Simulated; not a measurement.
# Ca4IrO6: which magnetic order is lowest

Aim: find out whether Ca4IrO6 carries moments, and which collinear order costs least.

Calculated with an electronic-structure code; PBEsol with U = 2 eV on Ir d; plane-wave spin-polarised DFT, collinear, default PAW files, self-consistent single point.

### Step 1. Set-up

It takes space group R-3c (No. 167, trigonal). Conventional cell: a = 9.303 Å, b = 9.303 Å, c = 11.086 Å, α = 90.00°, β = 90.00°, γ = 120.00°. Nearest to Ca lie 8 O at 2.37 to 2.70 Å. Nearest to Ca lie 6 O at 2.26 Å. Nearest to Ir lie 6 O at 2.02 Å. O has 1 Ir at 2.02 Å and 5 Ca at 2.26 to 2.70 Å nearest. Farther neighbours and most contacts between anions are not listed.

### Step 2. Order 1, typed as ferro ++

A self-consistent run from these starting moments shows which magnetic state they lead to.

All moments start parallel, the simplest order.

input.yaml

```yaml
crystal:
  lattice:
    - [4.6515, 2.6855447771, 3.6954666667]
    - [-4.6515, 2.6855447771, 3.6954666667]
    - [0.0, -5.3710895543, 3.6954666667]
  atoms:
    - { symbol: Ca, position: [0.88793, 0.61207, 0.25] }
    - { symbol: Ca, position: [0.25, 0.88793, 0.61207] }
    - { symbol: Ca, position: [0.61207, 0.25, 0.88793] }
    - { symbol: Ca, position: [0.11207, 0.38793, 0.75] }
    - { symbol: Ca, position: [0.75, 0.11207, 0.38793] }
    - { symbol: Ca, position: [0.38793, 0.75, 0.11207] }
    - { symbol: Ca, position: [0.25, 0.25, 0.25] }
    - { symbol: Ca, position: [0.75, 0.75, 0.75] }
    - { symbol: Ir, position: [0.0, 0.0, 0.0], spin: 1.0 }
    - { symbol: Ir, position: [0.5, 0.5, 0.5], spin: 1.0 }
    - { symbol: O, position: [0.9493, 0.2954, 0.0796] }
    - { symbol: O, position: [0.0796, 0.9493, 0.2954] }
    - { symbol: O, position: [0.2954, 0.0796, 0.9493] }
    - { symbol: O, position: [0.4204, 0.2046, 0.5507] }
    - { symbol: O, position: [0.2046, 0.5507, 0.4204] }
    - { symbol: O, position: [0.5507, 0.4204, 0.2046] }
    - { symbol: O, position: [0.0507, 0.7046, 0.9204] }
    - { symbol: O, position: [0.9204, 0.0507, 0.7046] }
    - { symbol: O, position: [0.7046, 0.9204, 0.0507] }
    - { symbol: O, position: [0.5796, 0.7954, 0.4493] }
    - { symbol: O, position: [0.7954, 0.4493, 0.5796] }
    - { symbol: O, position: [0.4493, 0.5796, 0.7954] }
magnetization:
  spin_polarized: true
kpoints:
  mp_grid: { grid: [4, 4, 4] }
hamiltonian:
  xc: pbesol
  hubbard: { sites: [{ species: Ir, l: d, u_eff: 2.0 }] }
scf:
  occupations: { method: fermi_dirac, width: 0.1 }
checkpoint:
  write: ground.run
  compress: false
  write_wavefunctions: false
  write_every: 100000
```

Run with:

```bash
> dft run input.yaml --threads 32 --pin off --max-ram 143360MiB --backend cuda --events-out ev --progress --plain --runs-dir out
```

Numbers of over 12 decimals in the logs are rounded to 6 here.

The program printed:

```text
Ca: projections on atomic orbitals take those of the free atom [Ne] 3s2 3p6 4s2, of charge +0.00 (hamiltonian.pseudopotentials.projection_atoms); the dataset's partial waves leave at most 2.9e-7 of an orbital's norm unspanned inside its sphere
Ir: projections on atomic orbitals take those of the free atom [Kr 4d10 4f14] 5s2 5p6 5d7 6s2, of charge +0.00 (hamiltonian.pseudopotentials.projection_atoms); the dataset's partial waves leave at most 8.4e-5 of an orbital's norm unspanned inside its sphere
O: projections on atomic orbitals take those of the free atom [He] 2s2 2p4, of charge +0.00 (hamiltonian.pseudopotentials.projection_atoms); the dataset's partial waves leave at most 1.9e-8 of an orbital's norm unspanned inside its sphere
Engine: dft, aarch64-unknown-linux-gnu
Pseudopotentials: kind: paw
Pseudopotential: Ca, paw, valence charge 10, recommended cutoff 420 eV (normal), Ca.paw
Pseudopotential: Ir, paw, valence charge 17, recommended cutoff 420 eV (normal), Ir.paw
Pseudopotential: O, paw, valence charge 6, recommended cutoff 420 eV (normal), O.paw
Functional definition: PBEsol
  exchange = pbesol_x
  correlation = pbesol_c
[...]
Crystal: 22 atoms, lattice volume = 276.978 Å³
Basis set: ecut = 420 eV, 5383 PW (Γ)
Bands: 116, of which v1, the nominal top of the filled ones, is band 93 counted from 1 (92 counted from 0)
Symmetry: 12 space group operations
Space group: R-3c (ITA 167), of the structure as read, at distance tolerance 6.5e-5 Å
Magnetic group: BNS 167.103 (UNI 1333), of the structure as read, at distance tolerance 6.5e-5 Å
k-points: 13 of 64
Non-local potential: Ca, projectors of the file, l = 0: 3, l = 1: 2, l = 2: 2
Non-local potential: Ir, projectors of the file, l = 0: 3, l = 1: 2, l = 2: 2, l = 3: 1
Non-local potential: O, projectors of the file, l = 0: 2, l = 1: 2, l = 2: 1
PAW form: soft (Blöchl's): semilocal exchange-correlation on the pseudo side does not see the compensation charge
PAW frozen core: Ca, regenerated for the run's functional, and the local potential with it (the file was generated under x = pbe(κ = 0.804, μ = 0.219515), c = pbe(β = 0.066725))
PAW frozen core: Ir, regenerated for the run's functional, and the local potential with it (the file was generated under x = pbe(κ = 0.804, μ = 0.219515), c = pbe(β = 0.066725))
PAW frozen core: O, regenerated for the run's functional, and the local potential with it (the file was generated under x = pbe(κ = 0.804, μ = 0.219515), c = pbe(β = 0.066725))
PAW one-centre angular grid: Ca, 110 points (default); XC on 64 Gauss nodes
PAW one-centre angular grid: Ir, 590 points (default); XC on 64 Gauss nodes
PAW one-centre angular grid: O, 110 points (default); XC on 64 Gauss nodes
Initial density: superposition of atomic densities (chi_scale 0.1, normalization cell, long waves kept (reshape's long-wave potential 0.03 eV rms))
Starting moments: Σ|m| = 2 μB on 2 of 22 sites
Initial wavefunctions: pseudopotential atomic-orbital guess
[...]
Functional: x = pbesol(κ = 0.804, μ = 0.123457), c = pbesol(β = 0.046)
SCF iter   1: F=—  HF=-44713.303180 eV  |F-HF|=—  |Δ(HF+E_count)|=         —  Δρ=6.60e-2 (↑6.60e-2 ↓6.20e-2)  dr2=8.37e1  dr2_m=2.49e-1  M=1.889 μB ∫|m|=2.294 μB  β_m=0.30  ethr=3.10e-3  ⟨swp⟩=10.7  Hψ=15504  notcnv=0
preconditioner: auto → Kerker (q_TF=auto, 2.553 Å⁻¹)  [metal: Δε(μ)=0.037 eV  Ē_g=14.996 eV  σ=0.100 eV  W_gap=0.09  n_scr=80 (ndim 8)  ℏωp=27.7 eV  f_vac=0.000  D(μ)=6.29/eV (n_scr^D=32)]
spin=Collinear: Kerker preconditioning applied to the charge; magnetization (m = ρ↑ − ρ↓) channel mixes plain (no charge-response kernel on spin).
SCF iter   2: F=—  HF=-44702.583105 eV  |F-HF|=—  |Δ(HF+E_count)|=    1.07e1  Δρ=3.51e-2 (↑3.51e-2 ↓3.15e-2)  dr2=2.02e1  dr2_m=1.51e-1  M=1.967 μB ∫|m|=2.136 μB  β_m=0.30  ethr=3.10e-3  ⟨swp⟩=5.5  Hψ=7529  notcnv=0
[...]
SCF iter   7: F=—  HF=-44698.154688 eV  |F-HF|=—  |Δ(HF+E_count)|=   4.04e-2  Δρ=2.69e-3 (↑2.55e-3 ↓2.69e-3)  dr2=1.40e-2  dr2_m=1.55e-2  M=1.860 μB ∫|m|=1.929 μB  β_m=0.30  ethr=1.82e-5  ⟨swp⟩=2.0  Hψ=4991  notcnv=0  defer=422
Mixer restart at iter 7: flushing history
spin-set hold released at iteration 7 (site moments contracting): the magnetisation degrees of freedom join the quasi-Newton model from the next iteration; the mixer history was flushed
SCF iter   8: F=—  HF=-44698.168894 eV  |F-HF|=—  |Δ(HF+E_count)|=   1.42e-2  Δρ=2.13e-3 (↑1.89e-3 ↓2.13e-3)  dr2=7.65e-3  dr2_m=9.51e-3  M=1.849 μB ∫|m|=1.917 μB  β_m=0.65  ethr=7.53e-6  ⟨swp⟩=1.0  Hψ=2595  notcnv=0  defer=422
[...]
SCF iter  15: F=-44698.186679 eV  HF=-44698.186679 eV  |F-HF|=6.26e-10  |Δ(HF+E_count)|=   7.22e-9  Δρ=5.94e-7 (↑2.52e-7 ↓5.94e-7)  dr2=1.59e-9  dr2_m=2.71e-10  M=1.789 μB ∫|m|=1.859 μB  ethr=1.33e-11  ⟨swp⟩=1.0  Hψ=7553  notcnv=0
SCF 1 converged in 15 iterations: F = -44698.186679 eV  dr2 = 1.59e-9
  greatest PAW one-centre occupation: 1.000 electrons in one spin orbital (limit 2), on the Ir atom at site 9 (counted from 0), in its partial waves of l = 0
concurrent solve slots: 24 of 32 are kept, ahead of what memory takes: no pass of the eigensolver takes more rounds on 24
[...]
Symmetry: 4 space group operations
k-points: 24 of 64
[...]
Starting moments: Σ|m| = 2 μB on 2 of 22 sites; this step starts from the density that it was given
[...]
SCF iter   1: F=—  HF=-44697.727276 eV  |F-HF|=—  |Δ(HF+E_count)|=         —  Δρ=2.09e-2 (↑1.09e-3 ↓2.09e-2)  dr2=5.66e-1  dr2_m=2.81e-1  M=1.992 μB ∫|m|=2.080 μB  ethr=5.38e-7  ⟨swp⟩=1.0  Hψ=46132  notcnv=0
preconditioner: auto → Resta (q_TF=auto, 2.553 Å⁻¹)  ε∞=4.2  [insulator: Δε(μ)=0.578 eV  Ē_g=15.582 eV  σ=0.100 eV  W_gap=0.89  n_scr=80 (ndim 8)  ℏωp=27.7 eV  f_vac=0.015  D(μ)=0.52/eV (n_scr^D=0)  ε∞_Penn≈4.2]
spin=Collinear: Resta preconditioning applied to the charge; magnetization (m = ρ↑ − ρ↓) channel mixes plain (no charge-response kernel on spin).
SCF iter   2: F=—  HF=-44698.164675 eV  |F-HF|=—  |Δ(HF+E_count)|=         —  Δρ=2.97e-3 (↑1.48e-3 ↓2.97e-3)  dr2=2.43e-2  dr2_m=2.94e-3  M=1.834 μB ∫|m|=1.910 μB  ethr=5.38e-7  ⟨swp⟩=1.0  Hψ=22845  notcnv=0
[...]
SCF iter   8: F=-44698.186679 eV  HF=-44698.186679 eV  |F-HF|=7.09e-9  |Δ(HF+E_count)|=  1.46e-11  Δρ=9.18e-7 (↑9.18e-7 ↓8.82e-7)  dr2=8.46e-9  dr2_m=3.72e-10  M=1.789 μB ∫|m|=1.859 μB  ethr=4.55e-12  ⟨swp⟩=1.0  Hψ=16569  notcnv=0
SCF 2 converged in 8 iterations: F = -44698.186679 eV  dr2 = 8.46e-9
an SCF from another whole filling of 2 corrected shells (4 electrons), with 8 of the crystal's symmetry operations given up (24 k-points in place of 13), reached no lower state that the run goes on to. This is no proof of a minimum. Whole fillings of corrected shells: 1 of 1 tried, 0 with no close
concurrent solve slots: 24 of 32 are kept, ahead of what memory takes: no pass of the eigensolver takes more rounds on 24
[...]
iter 1 solved again at ethr=1.00e-12 eV; its pass at ethr=5.38e-7 eV (dr2=1.58e-9 eV) is discarded
SCF iter   1: F=—  HF=-44698.186679 eV  |F-HF|=—  |Δ(HF+E_count)|=         —  Δρ=5.94e-7 (↑2.52e-7 ↓5.94e-7)  dr2=1.58e-9  dr2_m=2.72e-10  M=1.789 μB ∫|m|=1.859 μB  ethr=1.00e-12  ⟨swp⟩=1.0  Hψ=28896  notcnv=0
[...]
SCF iter   2: F=—  HF=-44698.186766 eV  |F-HF|=—  |Δ(HF+E_count)|=   8.62e-5  Δρ=2.96e-4 (↑1.92e-4 ↓2.96e-4)  dr2=8.57e-4  dr2_m=1.42e-5  M=1.790 μB ∫|m|=1.860 μB  ethr=5.38e-7  ⟨swp⟩=1.0  Hψ=18145  notcnv=0
SCF iter   3: F=—  HF=-44698.186684 eV  |F-HF|=—  |Δ(HF+E_count)|=   8.11e-5  Δρ=4.99e-5 (↑2.88e-5 ↓4.99e-5)  dr2=3.03e-5  dr2_m=1.15e-6  M=1.789 μB ∫|m|=1.859 μB  ethr=4.99e-7  ⟨swp⟩=1.0  Hψ=11328  notcnv=0
SCF iter   4: F=—  HF=-44698.186679 eV  |F-HF|=—  |Δ(HF+E_count)|=   5.09e-6  Δρ=2.98e-6 (↑2.98e-6 ↓2.94e-6)  dr2=8.81e-8  dr2_m=3.61e-9  M=1.789 μB ∫|m|=1.859 μB  ethr=5.38e-11  ⟨swp⟩=2.2  Hψ=14556  notcnv=0
SCF iter   5: F=-44698.186679 eV  HF=-44698.186679 eV  |F-HF|=1.75e-10  |Δ(HF+E_count)|=   1.51e-8  Δρ=2.69e-7 (↑2.69e-7 ↓2.03e-7)  dr2=2.72e-10  dr2_m=3.65e-11  M=1.789 μB ∫|m|=1.859 μB  ethr=5.38e-11  ⟨swp⟩=1.0  Hψ=12637  notcnv=0
an SCF along what the orbitals of the run's state read of its open shells (or to have them read: on a GPU, or by another smearing), with 8 of the crystal's symmetry operations given up (24 k-points in place of 13), reached no lower state that the run goes on to. This is no proof of a minimum
SCF converged after 15 iterations
Magnetization: 1.7892 μB (93.8946 up, 92.1054 down)
Absolute magnetization: 1.8616 μB (∫|ρ↑−ρ↓|, with the PAW one-centre terms)
Spin contamination: 0.0134 ħ² per cell (⟨S²⟩ above its minimum at these occupations)
Per-site moments (μB) at R_I (Å): [(-0.00122475, 0.977870), (-0.00122475, 0.977870), (-0.00122475, 0.977870), (-0.00122475, 0.977870), (-0.00122475, 0.977870), (-0.00122475, 0.977870), (0.0025035, 0.933316), (0.0025035, 0.933316), (0.354806, 0.833281), (0.354806, 0.833281), (0.059498, 0.833281), (0.059498, 0.833281), (0.059498, 0.833281), (0.059498, 0.833281), (0.059498, 0.833281), ( [...]
Free energy (F): -44698.186679 eV
Harris-Foulkes:  -44698.186679 eV  (|F-HF|=6.26e-10)
Internal energy: -44697.934636 eV  (E = F + TS)
E sigma→0 (E₀):  -44698.060658 eV
Entropy (-TS):   -0.252043 eV (-11.457 meV/atom)
Fermi energy:    10.532870 eV
--- Per-component energies (eV) ---
  E_band       = -1277.493617
  E_kinetic    = 5586.343932
  E_local      = -12770.826635  (includes V_loc(G=0)·N_el)
  E_nonlocal   = 1248.765176
  E_hartree    = 4590.232373
  E_xc         = -2506.327816
  E_vxc        = -3100.842062  (∫ρ·V_xc dr)
  E_hubbard    = 2.953714  (on-site DFT+U / exact-exchange correction)
  E_vhub       = -8.566909  (the Hubbard potential's part of the band-sum identity)
  E_paw        = -26697.831519  (= ΣΔE_a)
  E_vpaw       = -1412.862516  (= ΣTr[D̂ρ^β])
  E_aug_tail   = 0.029414  (compensation charges beyond the density's cutoff)
  E_ewald      = -14153.177653
  E_core_change = 1.904379  (= ΣΔE_core)
  E_smearing   = -0.252043  (= −TS)
  E_closure    = 0.000000  (closes the sum)
  Σ components = -44698.186679   (vs F -44698.186679, Δ=0.00e0)
Occupation matrices written to <dir>
```

Wall time 14 s (1 × NVIDIA GB200 with 32 threads of Arm Neoverse V2, shared host); peak memory 2.6 GiB.

Site moment by atom:

```
atom  site moment (μB)
 Ca1            -0.001
 Ca2            -0.001
 Ca3            -0.001
 Ca4            -0.001
 Ca5            -0.001
 Ca6            -0.001
 Ca7             0.003
 Ca8             0.003
 Ir9             0.355
Ir10             0.355
 O11             0.059
 O12             0.059
 O13             0.059
 O14             0.059
 O15             0.059
 O16             0.059
 O17             0.059
 O18             0.059
 O19             0.059
 O20             0.059
 O21             0.059
 O22             0.059
```

The run ends ferromagnetic, with moments up to 0.355 μB.

### Step 3. Run 2 (antiferro +−)

Now an order with opposed moments, at the same cutoff and smearing.

The shells start from the occupation matrices of the lowest run so far, in the hope that the orders share one orbital state.

input.yaml: that of step 2 with these lines changed.

```diff
@@ -15,3 +15,3 @@
     - { symbol: Ir, position: [0.0, 0.0, 0.0], spin: 1.0 }
-    - { symbol: Ir, position: [0.5, 0.5, 0.5], spin: 1.0 }
+    - { symbol: Ir, position: [0.5, 0.5, 0.5], spin: -1.0 }
     - { symbol: O, position: [0.9493, 0.2954, 0.0796] }
@@ -34,5 +34,38 @@
   xc: pbesol
-  hubbard: { sites: [{ species: Ir, l: d, u_eff: 2.0 }] }
+  hubbard:
+    occupation_matrices:
+      a8_more:
+        matrix:
+          - [0.9661, 0.0, 0.0, 0.0, 0.0]
+          - [0.0, 0.6258, 0.0, -0.2199, 0.0982]
+          - [0.0, 0.0, 0.6258, 0.0982, 0.2199]
+          - [0.0, -0.2199, 0.0982, 0.8166, 0.0]
+          - [0.0, 0.0982, 0.2199, 0.0, 0.8166]
+      a8_less:
+        matrix:
+          - [0.9286, 0.0, 0.0, 0.0, 0.0]
+          - [0.0, 0.5575, 0.0, -0.1387, 0.063]
+          - [0.0, 0.0, 0.5575, 0.063, 0.1387]
+          - [0.0, -0.1387, 0.063, 0.6713, 0.0]
+          - [0.0, 0.063, 0.1387, 0.0, 0.6713]
+      a9_more:
+        matrix:
+          - [0.9661, 0.0, 0.0, 0.0, 0.0]
+          - [0.0, 0.6258, 0.0, 0.2199, 0.0982]
+          - [0.0, 0.0, 0.6258, 0.0982, -0.2199]
+          - [0.0, 0.2199, 0.0982, 0.8166, 0.0]
+          - [0.0, 0.0982, -0.2199, 0.0, 0.8166]
+      a9_less:
+        matrix:
+          - [0.9286, 0.0, 0.0, 0.0, 0.0]
+          - [0.0, 0.5575, 0.0, 0.1387, 0.063]
+          - [0.0, 0.0, 0.5575, 0.063, -0.1387]
+          - [0.0, 0.1387, 0.063, 0.6713, 0.0]
+          - [0.0, 0.063, -0.1387, 0.0, 0.6713]
+    sites:
+      - { site: 8, l: d, u_eff: 2.0, starting_ns: [{ spin: up, occupation_matrix: a8_more }, { spin: down, occupation_matrix: a8_less }] }
+      - { site: 9, l: d, u_eff: 2.0, starting_ns: [{ spin: up, occupation_matrix: a9_less }, { spin: down, occupation_matrix: a9_more }] }
 scf:
   occupations: { method: fermi_dirac, width: 0.1 }
+  lower_state_search: "off"
 checkpoint:
```

The program printed:

```text
[...]
device memory: the entry about to start is reckoned to put 18.5 GiB on a device that reports 182.5 GiB free
GPU FFT provider: cuFFT
GPU libraries: cuBLAS 13.8.1, cuFFT 12.4.0, cuSOLVER 12.3.2
GPU matrix products: emulated (plane waves: as basis.precision tells), large ones in fixed point in workspaces of 1.00 GiB
Crystal: 22 atoms, lattice volume = 276.978 Å³
Basis set: ecut = 420 eV, 5383 PW (Γ)
Bands: 116, of which v1, the nominal top of the filled ones, is band 93 counted from 1 (92 counted from 0)
Symmetry: 6 space group operations
[...]
k-points: 14 of 64
[...]
Starting moments: Σ|m| = 2 μB on 2 of 22 sites
Starting magnetic order: altermagnet, g-wave, bulk spin-momentum locking; spin-degenerate planes through Γ normal to [0 1 -1], [1 -1 0], [1 0 -1] of the run's lattice
[...]
GPU buffer pool allocated for 91125 grid points (all kernels)
GPU transforms: local potential and band sums: pruned to the plane-wave sphere, on 45×45×45
[...]
SCF iter   1: F=—  HF=-44713.927018 eV  |F-HF|=—  |Δ(HF+E_count)|=         —  Δρ=6.27e-2 (↑6.27e-2 ↓6.26e-2)  dr2=7.66e1  dr2_m=3.14e-1  M=0.000 μB ∫|m|=1.797 μB  β_m=0.30  ethr=3.10e-3  ⟨swp⟩=10.9  Hψ=16925  notcnv=0  defer=2
[...]
SCF iter  17: F=-44698.161477 eV  HF=-44698.161477 eV  |F-HF|=2.40e-10  |Δ(HF+E_count)|=   3.97e-9  Δρ=4.73e-7 (↑4.73e-7 ↓4.51e-7)  dr2=1.98e-9  dr2_m=2.11e-10  M=0.000 μB ∫|m|=1.255 μB  ethr=2.21e-11  ⟨swp⟩=1.0  Hψ=7502  notcnv=0
SCF 1 converged in 17 iterations: F = -44698.161477 eV  dr2 = 1.98e-9
[...]
SCF converged after 17 iterations
Magnetization: 0.0001 μB (93.0000 up, 93.0000 down)
Absolute magnetization: 1.2582 μB (∫|ρ↑−ρ↓|, with the PAW one-centre terms)
[...]
Per-site moments (μB) at R_I (Å): [(-8.485130447403782e-8, 0.977870), (-8.485130456912505e-8, 0.977870), (-8.485130473686577e-8, 0.977870), (-8.485130452384528e-8, 0.977870), (-8.485130472812266e-8, 0.977870), (-8.485130477159232e-8, 0.977870), (9.75858591552499e-8, 0.933316), (9.758585917172697e-8, 0.933316), (0.258644, 0.833281), (-0.258607, 0.833281), (0.034043, 0.833281), (0.034043, 0.833281), (0.034043, 0.833281), (-0.034037, 0.833281), (-0.034037, 0.833281), (-0.034037, 0.833281), (0.034043, 0.833281), (0.034043, 0.833281), (0.034043, 0.833281), (-0.034037, 0.833281), (-0.034037, 0.833281), (-0.034037, 0.833281)]
Free energy (F): -44698.161477 eV
[...]
Internal energy: -44697.846092 eV  (E = F + TS)
E sigma→0 (E₀):  -44698.003784 eV
Entropy (-TS):   -0.315385 eV (-14.336 meV/atom)
Fermi energy:    10.511283 eV
[...]
--- Specified on-site occupations, and those of the state reported ---
  electrons in the specified blocks: 14.4742 specified, 14.4871 found
  site 9 (l=d) ↑: largest change of an orbital's occupation 0.0263; electrons 3.3862 specified, 3.4508 found; spectral distance 0.0388
  site 8 (l=d) ↓: largest change of an orbital's occupation 0.0263; electrons 3.3862 specified, 3.4508 found; spectral distance 0.0388
[...]
Occupation matrices written to <dir>
```

Elapsed: 2 s, on 1 × NVIDIA GB200 with 32 threads; peak memory 1.1 GiB; 11 s of CPU time.

Site moment by atom:

```
atom  site moment (μB)
 Ca1             0.000
 Ca2             0.000
 Ca3             0.000
 Ca4             0.000
 Ca5             0.000
 Ca6             0.000
 Ca7             0.000
 Ca8             0.000
 Ir9             0.259
Ir10            -0.259
 O11             0.034
 O12             0.034
 O13             0.034
 O14            -0.034
 O15            -0.034
 O16            -0.034
 O17             0.034
 O18             0.034
 O19             0.034
 O20            -0.034
 O21            -0.034
 O22            -0.034
```

The run ends antiferromagnetic, with moments up to 0.259 μB, 1.15 meV an atom above the first run in free energy.

### Step 4. Energies of the orders

Lowest of the starts tried; no proof of the ground state. Ranking, by row:

```
 typed order        final state  order kept  energy over the lowest (meV an atom)  energy (meV a magnetic atom)  largest moment (μB)  net moment (μB a cell)  atoms
    ferro ++      ferromagnetic         yes                                     0                             0                0.355                   1.789     22
antiferro +-  antiferromagnetic         yes                                 1.146                          12.6                0.259                       0     22
```

### Step 5. What came out

| Property | Result |
| --- | --- |
| lowest state found | ferromagnetic (typed ferro ++) |
| largest site moment in that state | 0.355 μB |
| net moment a cell in that state | 1.79 μB |
| next state | antiferromagnetic, 12.6 meV a magnetic atom higher |

Of the runs that finished, the ferromagnetic state from the start «ferro ++» lies lowest, with moments up to 0.355 μB, 13 meV a magnetic atom below the next, an antiferromagnetic state. These are free energies at a smearing of 0.1 eV; extrapolated to zero width the step to the next state is 28.4 meV a magnetic atom.

What this leaves open: Only free energies at a smearing of 0.1 eV are compared; with states at the Fermi level the differences shift at zero width. Only 2 distinct collinear end states were compared; further patterns, canted and longer-period orders are not in the ranking. The cell is a database entry; whether it is the phase that this substance takes at low temperature was not checked, so the results belong to this structure alone. The self-consistent state leaves out spin–orbit coupling, though moments sit on 4d or 5d atoms.

[Logs and program files are shortened in this print: banners, set-up blocks, solver, clock and traceback lines can be left out without a mark of their own.]

[Logs are printed without paths, hosts, clocks, repeated set-up lines and the standing remarks that a program may print on its own settings, such as how far it seeks lower states.]

[Hosts, paths, dates, database ids (printed as entryN), source tags and the programs' standing remarks are cut or masked in the printed files.]

[Where a cell is said to come from a database of computed structures, the database is the Materials Project.]
